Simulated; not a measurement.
# Collinear magnetic orders of NaNiO2

A self-consistent run ends on one state, which hangs on the start. Several orders of NaNiO2 are therefore started and their energies compared.

Calculated with an electronic-structure code; PBE with U = 6 eV on Ni d; plane-wave spin-polarised DFT, collinear, default PAW files, self-consistent single point.

**What experiment says.**

For NaNiO2, monoclinic Jahn-Teller distorted layered structure (30 g polycrystalline, solid-state synthesis in O2), “Ordering and Spin Waves in NaNiO2 : A Stacked Quantum Ferromagnet” (2004, arxiv:cond-mat/0409727) gives, by neutron diffraction: moment (ordered moment per Ni, approximate) about 1 μB [only stated as consistent with modelling of very weak magnetic Bragg peaks; no refined …].

This is a report of a sequence of runs, with most program output left out.

## Step 1: The starting structure

It takes space group C2/m (No. 12, monoclinic). Conventional cell: a = 5.330 Å, b = 2.860 Å, c = 5.590 Å, α = 90.00°, β = 110.50°, γ = 90.00°. Nearest to Na lie 6 O at 2.29 to 2.34 Å. Nearest to Ni lie 6 O at 1.95 to 2.17 Å. Nearest to O lie 3 Ni at 1.95 to 2.17 Å and 3 Na at 2.29 to 2.34 Å. Farther neighbours and most contacts between anions are not listed.

## Step 2: Start 1: ferro +

The density is converged from the given moments; the state reached depends on that start.

All moments start parallel, the simplest order.

The input, input.yaml:

```yaml
crystal:
  lattice:
    - [2.665, -1.43, 0.0]
    - [2.665, 1.43, 0.0]
    - [-1.9576592612, 0.0, 5.2359975379]
  atoms:
    - { symbol: Na, position: [0.5, 0.5, 0.5] }
    - { symbol: Ni, position: [0.0, 0.0, 0.0], spin: 2.0 }
    - { symbol: O, position: [0.278, 0.278, 0.795] }
    - { symbol: O, position: [0.722, 0.722, 0.205] }
magnetization:
  spin_polarized: true
kpoints:
  mp_grid: { grid: [12, 12, 6] }
hamiltonian:
  xc: pbe
  hubbard: { sites: [{ species: Ni, l: d, u_eff: 6.0 }] }
scf:
  occupations: { method: fermi_dirac, width: 0.05 }
checkpoint:
  write: ground.run
  compress: false
  write_wavefunctions: false
  write_every: 100000
```

Command:

```bash
$ dft run input.yaml --threads 2 --pin off --max-ram 5120MiB --backend cpu --events-out ev --progress --plain --runs-dir out
```

The job ended after 44 s (2 threads of Arm Neoverse V2, shared host; peak memory 1.6 GiB; 86 s of CPU time).

Site moment by atom:

```tsv
atom	site moment (μB)
Na1	0.00
Ni2	1.20
O3	-0.11
O4	-0.11
```

The run ends ferromagnetic, with moments up to 1.20 μB.

## Step 3: Start 2: antiferro q=(0,1/2,0) +−

Wavevectors q are in fractions of the reciprocal vectors of the first cell as typed.

Opposed moments come next; the k mesh has the same density, so that energies compare.

The shells start from the occupation matrices of the lowest run so far, in the hope that the orders share one orbital state.

This order needs a doubled cell of 8 atoms.

The input, input.yaml:

```yaml
crystal:
  lattice:
    - [2.665, -1.43, 0.0]
    - [5.33, 2.86, 0.0]
    - [-1.9576592612, 0.0, 5.2359975379]
  atoms:
    - { symbol: Na, position: [0.5, 0.25, 0.5] }
    - { symbol: Na, position: [0.5, 0.75, 0.5] }
    - { symbol: Ni, position: [0.0, 0.0, 0.0], spin: 2.0 }
    - { symbol: Ni, position: [0.0, 0.5, 0.0], spin: -2.0 }
    - { symbol: O, position: [0.278, 0.139, 0.795] }
    - { symbol: O, position: [0.278, 0.639, 0.795] }
    - { symbol: O, position: [0.722, 0.361, 0.205] }
    - { symbol: O, position: [0.722, 0.861, 0.205] }
magnetization:
  spin_polarized: true
kpoints:
  mp_grid: { grid: [12, 6, 6] }
hamiltonian:
  xc: pbe
  hubbard:
    occupation_matrices:
      a1_more:
        matrix:
          - [0.9975, -0.0012, 0.0, -0.0004, 0.0]
          - [-0.0012, 0.9919, 0.0, -0.004, 0.0]
          - [0.0, 0.0, 0.816, 0.0, 0.1193]
          - [-0.0004, -0.004, 0.0, 0.9945, 0.0]
          - [0.0, 0.0, 0.1193, 0.0, 0.9195]
      a1_less:
        matrix:
          - [0.9954, 0.032, 0.0, 0.0257, 0.0]
          - [0.032, 0.5053, 0.0, -0.393, 0.0]
          - [0.0, 0.0, 0.5395, 0.0, 0.3282]
          - [0.0257, -0.393, 0.0, 0.6842, 0.0]
          - [0.0, 0.0, 0.3282, 0.0, 0.7625]
    sites:
      - { site: 2, l: d, u_eff: 6.0, starting_ns: [{ spin: up, occupation_matrix: a1_more }, { spin: down, occupation_matrix: a1_less }] }
      - { site: 3, l: d, u_eff: 6.0, starting_ns: [{ spin: up, occupation_matrix: a1_less }, { spin: down, occupation_matrix: a1_more }] }
scf:
  occupations: { method: fermi_dirac, width: 0.05 }
  lower_state_search: "off"
checkpoint:
  write: ground.run
  compress: false
  write_wavefunctions: false
  write_every: 100000
```

Elapsed: 1.8 min, on 2 threads; peak memory 1.5 GiB.

Site moment by atom:

```tsv
atom	site moment (μB)
Na1	0.00
Na2	0.00
Ni3	1.16
Ni4	-1.16
O5	0.06
O6	-0.06
O7	-0.06
O8	0.06
```

The run ends antiferromagnetic, with moments up to 1.16 μB, 3.26 meV an atom above the first run in free energy.

## Step 4: Order 3, typed as antiferro q=(0,0,1/2) +−

To compare like with like, the orbital state of the lowest run so far is carried over.

The cell is doubled to 8 atoms to hold this order.

This run holds the same structure in another cell (b 6.049 → 3.024 Å, c 5.590 → 11.180 Å).

input.yaml, the sections that differ from step 3:

```yaml
crystal:
  lattice:
    - [2.665, -1.43, 0.0]
    - [2.665, 1.43, 0.0]
    - [-3.9153185224, 0.0, 10.4719950758]
  atoms:
    - { symbol: Na, position: [0.5, 0.5, 0.25] }
    - { symbol: Na, position: [0.5, 0.5, 0.75] }
    - { symbol: Ni, position: [0.0, 0.0, 0.0], spin: 2.0 }
    - { symbol: Ni, position: [0.0, 0.0, 0.5], spin: -2.0 }
    - { symbol: O, position: [0.278, 0.278, 0.3975] }
    - { symbol: O, position: [0.278, 0.278, 0.8975] }
    - { symbol: O, position: [0.722, 0.722, 0.1025] }
    - { symbol: O, position: [0.722, 0.722, 0.6025] }
kpoints:
  mp_grid: { grid: [12, 12, 3] }
# magnetization, hamiltonian, scf, checkpoint: as in step 3
```

Elapsed: 62 s, on 2 threads; peak memory 0.98 GiB.

Site moment by atom:

```tsv
atom	site moment (μB)
Na1	0.00
Na2	0.00
Ni3	1.19
Ni4	-1.19
O5	0.11
O6	-0.11
O7	-0.11
O8	0.11
```

The run ends antiferromagnetic, with moments up to 1.19 μB, 0.744 meV an atom above the first run in free energy.

## Step 5: Start 4: antiferro q=(1/2,1/2,0) +−

The shells start from the occupation matrices of the lowest run so far, in the hope that the orders share one orbital state.

This order needs a doubled cell of 8 atoms.

This run holds the same structure in another cell (a 3.024 → 6.049 Å, b 3.024 → 5.330 Å, c 11.180 → 5.590 Å, α 108.0 → 110.5°, γ 56.4 → 28.2°).

input.yaml, the sections that differ from step 4:

```yaml
crystal:
  lattice:
    - [5.33, -2.86, 0.0]
    - [5.33, 0.0, 0.0]
    - [-1.9576592612, 0.0, 5.2359975379]
  atoms:
    - { symbol: Na, position: [0.0, 0.5, 0.5] }
    - { symbol: Na, position: [0.5, 0.5, 0.5] }
    - { symbol: Ni, position: [0.0, 0.0, 0.0], spin: 2.0 }
    - { symbol: Ni, position: [0.5, 0.0, 0.0], spin: -2.0 }
    - { symbol: O, position: [0.0, 0.278, 0.795] }
    - { symbol: O, position: [0.5, 0.278, 0.795] }
    - { symbol: O, position: [0.0, 0.722, 0.205] }
    - { symbol: O, position: [0.5, 0.722, 0.205] }
kpoints:
  mp_grid: { grid: [6, 12, 6] }
# magnetization, hamiltonian, scf, checkpoint: as in step 4
```

Run time: 31 s. Hardware: 2 threads; peak memory 0.96 GiB; 61 s of CPU time.

The run ends antiferromagnetic, with moments up to 1.19 μB, 0.0960 meV an atom below the first run in free energy.

## Step 6: Run 5 (antiferro q=(1/2,1/2,1/2) +−)

To compare like with like, the orbital state of the lowest run so far is carried over.

This order needs a doubled cell of 8 atoms.

This run holds the same structure in another cell (c 5.590 → 5.474 Å, α 110.5 → 82.6°, β 108.0 → 76.3°).

The input, input.yaml:

```yaml
crystal:
  lattice:
    - [5.33, -2.86, 0.0]
    - [5.33, 0.0, 0.0]
    - [0.7073407388, -1.43, 5.2359975379]
  atoms:
    - { symbol: Na, position: [0.75, 0.5, 0.5] }
    - { symbol: Na, position: [0.25, 0.5, 0.5] }
    - { symbol: Ni, position: [0.0, 0.0, 0.0], spin: 2.0 }
    - { symbol: Ni, position: [0.5, 0.0, 0.0], spin: -2.0 }
    - { symbol: O, position: [0.6025, 0.278, 0.795] }
    - { symbol: O, position: [0.1025, 0.278, 0.795] }
    - { symbol: O, position: [0.8975, 0.722, 0.205] }
    - { symbol: O, position: [0.3975, 0.722, 0.205] }
magnetization:
  spin_polarized: true
kpoints:
  mp_grid: { grid: [11, 11, 11] }
hamiltonian:
  xc: pbe
  hubbard:
    occupation_matrices:
      a1_more:
        matrix:
          - [0.9979, -0.0006, 0.0, -0.0004, 0.0]
          - [-0.0006, 0.995, 0.0, -0.0021, 0.0]
          - [0.0, 0.0, 0.8175, 0.0, 0.1286]
          - [-0.0004, -0.0021, 0.0, 0.9965, 0.0]
          - [0.0, 0.0, 0.1286, 0.0, 0.9064]
      a1_less:
        matrix:
          - [0.9936, 0.0353, 0.0, 0.0296, 0.0]
          - [0.0353, 0.5137, 0.0, -0.3904, 0.0]
          - [0.0, 0.0, 0.5267, 0.0, 0.3223]
          - [0.0296, -0.3904, 0.0, 0.6821, 0.0]
          - [0.0, 0.0, 0.3223, 0.0, 0.7757]
    sites:
      - { site: 2, l: d, u_eff: 6.0, starting_ns: [{ spin: up, occupation_matrix: a1_more }, { spin: down, occupation_matrix: a1_less }] }
      - { site: 3, l: d, u_eff: 6.0, starting_ns: [{ spin: up, occupation_matrix: a1_less }, { spin: down, occupation_matrix: a1_more }] }
scf:
  occupations: { method: fermi_dirac, width: 0.05 }
  lower_state_search: "off"
checkpoint:
  write: ground.run
  compress: false
  write_wavefunctions: false
  write_every: 100000
```

It took 69 s on 2 threads; peak memory 2 GiB; 2.3 min of CPU time.

The run ends antiferromagnetic, with moments up to 1.19 μB, 0.387 meV an atom above the first run in free energy.

## Step 7: Order 6, typed as antiferro q=(0,1/2,1/2) +−

The shells start from the occupation matrices of the lowest run so far, in the hope that the orders share one orbital state.

The cell is doubled to 8 atoms to hold this order.

This run holds the same structure in another cell (a 6.049 → 3.024 Å, b 5.330 → 6.049 Å, α 82.6 → 76.3°, β 76.3 → 90.6°, γ 28.2 → 56.4°).

input.yaml, the sections that differ from step 6:

```yaml
crystal:
  lattice:
    - [2.665, -1.43, 0.0]
    - [5.33, 2.86, 0.0]
    - [0.7073407388, 1.43, 5.2359975379]
  atoms:
    - { symbol: Na, position: [0.5, 0.0, 0.5] }
    - { symbol: Na, position: [0.5, 0.5, 0.5] }
    - { symbol: Ni, position: [0.0, 0.0, 0.0], spin: 2.0 }
    - { symbol: Ni, position: [0.0, 0.5, 0.0], spin: -2.0 }
    - { symbol: O, position: [0.278, 0.7415, 0.795] }
    - { symbol: O, position: [0.278, 0.2415, 0.795] }
    - { symbol: O, position: [0.722, 0.2585, 0.205] }
    - { symbol: O, position: [0.722, 0.7585, 0.205] }
kpoints:
  mp_grid: { grid: [11, 6, 5] }
# magnetization, hamiltonian, scf, checkpoint: as in step 6
```

Wall time 72 s (2 threads); peak memory 1.2 GiB; 2.4 min of CPU time.

The run ends antiferromagnetic, with moments up to 1.16 μB, 2.72 meV an atom above the first run in free energy.

## Step 8: Start 7: ferro +

The same order again, its shells started from the orbital state of the lowest run.

The input, input.yaml:

```yaml
crystal:
  lattice:
    - [2.665, -1.43, 0.0]
    - [2.665, 1.43, 0.0]
    - [-1.9576592612, 0.0, 5.2359975379]
  atoms:
    - { symbol: Na, position: [0.5, 0.5, 0.5] }
    - { symbol: Ni, position: [0.0, 0.0, 0.0], spin: 2.0 }
    - { symbol: O, position: [0.278, 0.278, 0.795] }
    - { symbol: O, position: [0.722, 0.722, 0.205] }
magnetization:
  spin_polarized: true
kpoints:
  mp_grid: { grid: [12, 12, 6] }
hamiltonian:
  xc: pbe
  hubbard:
    occupation_matrices:
      a1_more:
        matrix:
          - [0.9979, -0.0006, 0.0, -0.0004, 0.0]
          - [-0.0006, 0.995, 0.0, -0.0021, 0.0]
          - [0.0, 0.0, 0.8175, 0.0, 0.1286]
          - [-0.0004, -0.0021, 0.0, 0.9965, 0.0]
          - [0.0, 0.0, 0.1286, 0.0, 0.9064]
      a1_less:
        matrix:
          - [0.9936, 0.0353, 0.0, 0.0296, 0.0]
          - [0.0353, 0.5137, 0.0, -0.3904, 0.0]
          - [0.0, 0.0, 0.5267, 0.0, 0.3223]
          - [0.0296, -0.3904, 0.0, 0.6821, 0.0]
          - [0.0, 0.0, 0.3223, 0.0, 0.7757]
    sites:
      - { site: 1, l: d, u_eff: 6.0, starting_ns: [{ spin: up, occupation_matrix: a1_more }, { spin: down, occupation_matrix: a1_less }] }
scf:
  occupations: { method: fermi_dirac, width: 0.05 }
  lower_state_search: "off"
checkpoint:
  write: ground.run
  compress: false
  write_wavefunctions: false
  write_every: 100000
```

The job ended after 23 s (2 threads; peak memory 0.65 GiB; 45 s of CPU time).

The run ends ferromagnetic, with moments up to 1.20 μB.

It ends on the same state as the earlier run of this order.

## Step 9: Start 8: antiferro q=(0,0,1/2) +−

The same order again, its shells started from the orbital state of the lowest run.

input.yaml: that of step 8 with these lines changed.

```diff
@@ -4,8 +4,12 @@
     - [2.665, 1.43, 0.0]
-    - [-1.9576592612, 0.0, 5.2359975379]
+    - [-3.9153185224, 0.0, 10.4719950758]
   atoms:
-    - { symbol: Na, position: [0.5, 0.5, 0.5] }
+    - { symbol: Na, position: [0.5, 0.5, 0.25] }
+    - { symbol: Na, position: [0.5, 0.5, 0.75] }
     - { symbol: Ni, position: [0.0, 0.0, 0.0], spin: 2.0 }
-    - { symbol: O, position: [0.278, 0.278, 0.795] }
-    - { symbol: O, position: [0.722, 0.722, 0.205] }
+    - { symbol: Ni, position: [0.0, 0.0, 0.5], spin: -2.0 }
+    - { symbol: O, position: [0.278, 0.278, 0.3975] }
+    - { symbol: O, position: [0.278, 0.278, 0.8975] }
+    - { symbol: O, position: [0.722, 0.722, 0.1025] }
+    - { symbol: O, position: [0.722, 0.722, 0.6025] }
 magnetization:
@@ -13,3 +17,3 @@
 kpoints:
-  mp_grid: { grid: [12, 12, 6] }
+  mp_grid: { grid: [12, 12, 3] }
 hamiltonian:
@@ -33,3 +37,4 @@
     sites:
-      - { site: 1, l: d, u_eff: 6.0, starting_ns: [{ spin: up, occupation_matrix: a1_more }, { spin: down, occupation_matrix: a1_less }] }
+      - { site: 2, l: d, u_eff: 6.0, starting_ns: [{ spin: up, occupation_matrix: a1_more }, { spin: down, occupation_matrix: a1_less }] }
+      - { site: 3, l: d, u_eff: 6.0, starting_ns: [{ spin: up, occupation_matrix: a1_less }, { spin: down, occupation_matrix: a1_more }] }
 scf:
```

Run time: 54 s. Hardware: 2 threads; peak memory 0.98 GiB; 1.8 min of CPU time.

The run ends antiferromagnetic, with moments up to 1.19 μB, 0.744 meV an atom above the first run in free energy.

It ends on the same state as the earlier run of this order.

## Step 10: Run 9 (antiferro q=(0,1/2,0) +−)

The same order again, its shells started from the orbital state of the lowest run.

input.yaml, the sections that differ from step 9:

```yaml
crystal:
  lattice:
    - [2.665, -1.43, 0.0]
    - [5.33, 2.86, 0.0]
    - [-1.9576592612, 0.0, 5.2359975379]
  atoms:
    - { symbol: Na, position: [0.5, 0.25, 0.5] }
    - { symbol: Na, position: [0.5, 0.75, 0.5] }
    - { symbol: Ni, position: [0.0, 0.0, 0.0], spin: 2.0 }
    - { symbol: Ni, position: [0.0, 0.5, 0.0], spin: -2.0 }
    - { symbol: O, position: [0.278, 0.139, 0.795] }
    - { symbol: O, position: [0.278, 0.639, 0.795] }
    - { symbol: O, position: [0.722, 0.361, 0.205] }
    - { symbol: O, position: [0.722, 0.861, 0.205] }
kpoints:
  mp_grid: { grid: [12, 6, 6] }
# magnetization, hamiltonian, scf, checkpoint: as in step 9
```

Run time: 91 s. Hardware: 2 threads; peak memory 1.5 GiB.

The run ends antiferromagnetic, with moments up to 1.16 μB, 3.26 meV an atom above the first run in free energy.

It ends on the same state as the earlier run of this order.

## Step 11: The states side by side

Lowest of the starts tried; no proof of the ground state. Ranking, by row:

```tsv
typed order	final state	order kept	energy over the lowest (meV an atom)	energy (meV a magnetic atom)	largest moment (μB)	net moment (μB a cell)	atoms
antiferro q=(1/2,1/2,0) +-	antiferromagnetic	yes	0	0	1.191	0	8
ferro +	ferromagnetic	yes	0.096	0.384	1.199	1	4
antiferro q=(1/2,1/2,1/2) +-	antiferromagnetic	yes	0.483	1.931	1.188	0	8
antiferro q=(0,0,1/2) +-	antiferromagnetic	yes	0.84	3.361	1.191	0	8
antiferro q=(0,1/2,1/2) +-	antiferromagnetic	yes	2.819	11.28	1.162	0	8
antiferro q=(0,1/2,0) +-	antiferromagnetic	yes	3.354	13.42	1.157	0	8
```

## Step 12: What came out

```json
{"lowest state found": "antiferromagnetic (typed antiferro q=(1/2,1/2,0) +−)", "largest site moment in that state": "1.19 μB", "net moment a cell in that state": "0 μB", "next state": "ferromagnetic, 0.384 meV a magnetic atom higher"}
```

Of the runs that finished, the antiferromagnetic state from the start «antiferro q=(1/2,1/2,0) +−» lies lowest, with moments up to 1.19 μB, 0.38 meV a magnetic atom below the next, a ferromagnetic state. The two lowest states lie so close that the mesh, the functional or spin–orbit coupling could swap them. The moments on Ni change by no more than 4 % between the orders, so they keep their size. These are free energies at a smearing of 0.05 eV; extrapolated to zero width the step to the next state is 1.52 meV a magnetic atom.

What this leaves open: The k meshes of the cells are not all equivalent, which blurs small differences. Only free energies at a smearing of 0.05 eV are compared; with states at the Fermi level the differences shift at zero width. Only 6 distinct end states were reached, which is no proof of the ground state: further patterns and wavevectors are not in the ranking. Computed site moments are spin alone, inside a sphere; measured ones hold the orbital part as well. The cell is a database entry; whether it is the phase that this substance takes at low temperature was not checked, so the results belong to this structure alone. The program's own search for lower states was off in the run that this rests on.

Computed beside measured:

| quantity | measured | PBE with U = 6 eV on Ni d |
| --- | --- | --- |
| moment (Ni) (μB) | 1 | 1.19 (+19.1 %) |

Measured values from arxiv:cond-mat/0409727 (2004).

Verdict: The moment is off by +19.1 %. No cell relaxation is part of this session.

[Logs and program files are shortened in this print: banners, set-up blocks, solver, clock and traceback lines can be left out without a mark of their own.]

[Logs are printed without paths, hosts, clocks, repeated set-up lines and the standing remarks that a program may print on its own settings, such as how far it seeks lower states.]

[Hosts, paths, dates, database ids (printed as entryN), source tags and the programs' standing remarks are cut or masked in the printed files.]

[Where a cell is said to come from a database of computed structures, the database is the Materials Project.]
